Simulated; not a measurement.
# GaAs: what the settings do to the optical spectrum

Aim: to see which settings the spectrum of GaAs depends on, and what each costs.

Calculated with an electronic-structure code; DFT, PBE, plane-wave PAW, default files, scalar-relativistic, independent-particle optical response without local fields.

### Step 1. Starting point

Symmetry: F-43m, No. 216, cubic system. The conventional cell has a = 5.654 Å, b = 5.654 Å, c = 5.654 Å, α = 90.00°, β = 90.00°, γ = 90.00°. Nearest to As lie 4 Ga at 2.45 Å. Ga has 4 As at 2.45 Å nearest. Farther neighbours are not listed.

### Step 2. Spectrum

With the density converged, the vertical transitions are summed over the zone.

Contents of input.yaml:

```yaml
crystal:
  lattice:
    - [0.0, 2.82685, 2.82685]
    - [2.82685, 0.0, 2.82685]
    - [2.82685, 2.82685, 0.0]
  atoms:
    - { symbol: As, position: [0.75, 0.75, 0.75] }
    - { symbol: Ga, position: [0.0, 0.0, 0.0] }
kpoints:
  mp_grid: { grid: [7, 7, 7] }
scf:
  occupations: { method: fixed }
hamiltonian:
  xc: pbe
  pseudopotentials: { kind: paw }
output:
  optics:
    e_range: [0, 20]
    de: 0.05
    sigma: 0.1
    nscf_kmesh: { grid: [8, 8, 8] }
    bands: { spectra_wanted_up_to: 20 }
```

Command:

```bash
$ dft run input.yaml --threads 4 --pin off --max-ram 8192MiB --backend cpu --events-out ev --progress --plain --runs-dir out
```

Numbers of over 12 decimals in the logs are rounded to 6 here.

The log of the run:

```text
[...]
Crystal: 2 atoms, lattice volume = 45.179 Å³
Basis set: ecut = 420 eV, 893 PW (Γ)
Bands: 18, of which v1, the nominal top of the filled ones, is band 14 counted from 1 (13 counted from 0)
[...]
Space group: F-43m (ITA 216), of the structure as read, at distance tolerance 3.6e-5 Å
k-points: 20 of 343 (time reversal used)
[...]
preconditioner: auto → none  [insulator: Δε(μ)=0.507 eV  Ē_g=15.484 eV  n_scr=14 (ndim 8)  ℏωp=23.4 eV  f_vac=0.086  ε∞_Penn≈3.3]
[...]
SCF 1 converged in 8 iterations: F = -8639.828238 eV  dr2 = 8.40e-12
[...]
SCF converged after 8 iterations
Free energy (F): -8639.828238 eV
[...]
Fermi energy:    8.186365 eV
[...]
(head of the table of spectra)
# eps_inf(xx yy zz) = 14.189217 14.189217 14.189217
# eps_inf_bands = all
# eps_inf_summed_bands(xx yy zz) = 14.132430 14.132430 14.132430
# eps_inf_completed(xx yy zz) = 14.189217 14.189217 14.189217
# k_sum = mesh_cells
# eps2_relative_error = 0.0048
# eps_inf_relative_error = 0.0037
# f_sum_n_eff(xx yy zz) = 10.373268 10.373268 10.373268 of n_electrons = 28.000000
# f_sum_n_eff_momentum_only(xx yy zz) = 8.967731 8.967731 8.967731
# n_bands = 38
# n_bands_set_by = photon_energy
# valid_up_to_ev = 31.212640
# evaluated_top_ev = 75.250000
# all_electron_strengths = true
# band_completion = completed
# lanczos_steps = 7
# wanted_up_to_ev = 20.000000
# change_inside_cells = 0.0002 (estimated)
```

It took 5.6 s on 4 threads of Intel Xeon Platinum 8488C (Sapphire Rapids), shared host; peak memory 0.7 GiB.

Read-outs, printed or worked out from the files:

| Item | Value |
| --- | --- |
| electronic dielectric constant ε∞, mean over x, y and z (by symmetry where fewer were run) | 14.19 |
| absorption onset, first axis (α over 10⁴ cm⁻¹, or the direct gap if that lies higher) | 0.6994 eV |
| main peak of Im epsilon, first axis | 4.241 eV |
| centre of weight of the strongest loss peak in the window | 15.76 eV |
| photocurrent from vertical transitions in a film 500 nm thick on a perfect mirror (two passes), AM1.5G, no front reflection, all carriers collected | 58.74 mA/cm² |
| least direct gap on the mesh | 0.5148 eV |
| bands summed | 38 |
| spectra valid up to | 31.21 eV |
| program's estimate of the k-sum error in Im epsilon | 0.48 % |
| electrons in the f-sum | 10.37 |

The Im ε, any direction has structure finer than the step of the table below, so its rows give means over 1 eV, whole bins alone (the curve runs from 0 to 20 eV). Peaks (eV: height): 2.2: 17.1, 4.2: 38.5.

Table of Im ε, any direction by photon energy; means over each step:

```
photon energy (eV)  Im ε, any direction
                 1                 1.52
                 2                 8.73
                 3                 11.6
                 4                 22.9
                 5                 12.2
                 6                 8.37
                 7                 3.96
                 8                 2.41
                 9                 1.96
                10                 1.23
                11                0.870
                12                0.560
                13                0.442
                14                0.355
                15                0.273
                16                0.243
                17                0.251
                18                0.199
                19                0.230
```

### Step 3. Spin-orbit coupling

Spin-orbit coupling splits p, d and f bands, most on heavy atoms, and doubles the states to solve for.

This step: DFT, PBE, plane-wave PAW, default files, with spin-orbit coupling, independent-particle optical response without local fields.

Changes to input.yaml since step 2:

```diff
@@ -14,3 +14,6 @@
   xc: pbe
-  pseudopotentials: { kind: paw }
+  pseudopotentials: { kind: paw_fr }
+magnetization:
+  noncollinear: true
+  spin_orbit: true
 output:
```

The log of the run:

```text
[...]
Crystal: 2 atoms, lattice volume = 45.179 Å³
Basis set: ecut = 420 eV, 893 PW (Γ)
Bands: 36, of which v1, the nominal top of the filled ones, is band 28 counted from 1 (27 counted from 0)
[...]
k-points: 20 of 343 (time reversal used)
[...]
SCF 1 converged in 10 iterations: F = -8640.035950 eV  dr2 = 5.92e-13
[...]
SCF converged after 10 iterations
Magnetization: |M| = 0.0000 μB,  M = (+0.0000, +0.0000, +0.0000) μB
[...]
Free energy (F): -8640.035950 eV
[...]
Fermi energy:    8.295899 eV
[...]
(head of the table of spectra)
# eps_inf(xx yy zz) = 14.300886 14.300886 14.300886
# eps_inf_bands = all
# eps_inf_summed_bands(xx yy zz) = 14.242722 14.242722 14.242722
# eps_inf_completed(xx yy zz) = 14.300886 14.300886 14.300886
# k_sum = mesh_cells
# eps2_relative_error = 0.0043
# eps_inf_relative_error = 0.0037
# f_sum_n_eff(xx yy zz) = 10.268426 10.268426 10.268426 of n_electrons = 28.000000
# f_sum_n_eff_momentum_only(xx yy zz) = 8.928366 8.928366 8.928366
# n_bands = 74
# n_bands_set_by = photon_energy
# valid_up_to_ev = 29.500229
# evaluated_top_ev = 71.500000
# all_electron_strengths = true
# band_completion = completed
# lanczos_steps = 7
# wanted_up_to_ev = 20.000000
# change_inside_cells = 0.0002 (estimated)
```

Wall time 30 s (4 threads); peak memory 1.2 GiB.

Read-outs, printed or worked out from the files:

```
electronic dielectric constant ε∞, mean over x, y and z (by symmetry where fewer were run)                                                          : 14.30
absorption onset, first axis (α over 10⁴ cm⁻¹, or the direct gap if that lies higher)                                                               : 0.7135 eV
centre of weight of the strongest loss peak in the window                                                                                           : 15.75 eV
photocurrent from vertical transitions in a film 500 nm thick on a perfect mirror (two passes), AM1.5G, no front reflection, all carriers collected : 59.30 mA/cm²
least direct gap on the mesh                                                                                                                        : 0.4069 eV
bands summed                                                                                                                                        : 74
spectra valid up to                                                                                                                                 : 29.50 eV
program's estimate of the k-sum error in Im epsilon                                                                                                 : 0.43 %
electrons in the f-sum                                                                                                                              : 10.27
```

The Im ε has structure finer than the step of the table below, so its rows give means over 0.5 eV, whole bins alone (the curve runs from 0 to 20 eV). Peaks (eV: height): base run 2.25: 17.1, 4.25: 38.5; spin-orbit coupling 2.35: 16.0, 4.25: 38.3.

The runs together. Table of Im ε by photon energy; means over each step:

```
photon energy (eV)  base run  spin-orbit coupling
               0.5     0.451                0.592
               1.0      1.59                 1.57
               1.5      2.37                 2.42
               2.0      8.12                 8.34
               2.5      14.8                 14.5
               3.0      11.3                 11.3
               3.5      11.8                 12.1
               4.0      25.0                 24.7
               4.5      22.1                 22.0
               5.0      11.7                 11.7
               5.5      10.1                 10.2
               6.0      8.31                 8.07
               6.5      5.44                 5.48
               7.0      3.88                 3.90
               7.5      2.91                 2.92
               8.0      2.35                 2.36
               8.5      2.32                 2.33
               9.0      1.92                 1.92
               9.5      1.47                 1.48
              10.0      1.21                 1.20
              10.5      1.04                 1.05
              11.0     0.872                0.875
              11.5     0.678                0.680
              12.0     0.554                0.555
              12.5     0.480                0.481
              13.0     0.445                0.446
              13.5     0.409                0.410
              14.0     0.356                0.356
              14.5     0.301                0.300
              15.0     0.267                0.268
              15.5     0.264                0.265
              16.0     0.241                0.246
              16.5     0.235                0.235
              17.0     0.257                0.254
              17.5     0.231                0.229
              18.0     0.199                0.201
              18.5     0.185                0.193
              19.0     0.251                0.239
              19.5     0.215                0.223
```

ε∞ goes from 14.2 to 14.3, the least direct gap goes from 0.515 to 0.407 eV, the onset goes from 0.699 to 0.714 eV and the main peak stays at 4.24 eV, at 5.4 times the base run's time.

### Step 4. Summary of results

```json
{"electronic dielectric constant ε∞, mean over x, y and z (by symmetry where fewer were run) (independent particles)": "14.2", "absorption onset, first axis (α over 10⁴ cm⁻¹, or the direct gap if that lies higher)": "0.699 eV", "main peak of Im epsilon, first axis": "4.24 eV", "centre of weight of the strongest loss peak in the window, first axis": "15.8 eV", "photocurrent from vertical transitions in a film 500 nm thick on a perfect mirror (two passes), AM1.5G, no front reflection, all carriers collected": "58.7 mA/cm²"}
```

In words: ε∞ changes by under 1 % in “spin-orbit coupling”. The absorption coefficient passes 10⁴ cm⁻¹ at 0.70 eV, in the infrared, so it absorbs across the visible. Excitons and phonon-assisted transitions are missing, and so are local fields; PBE gaps are as a rule too small, which pulls the onset down and ε∞ up. In the base run ε includes the program's bounded estimate of what the bands above those summed add.

[Logs are printed without paths, hosts, clocks, repeated set-up lines and the standing remarks that a program may print on its own settings, such as how far it seeks lower states.]

[Hosts, paths, dates, database ids (printed as entryN), source tags and the programs' standing remarks are cut or masked in the printed files.]
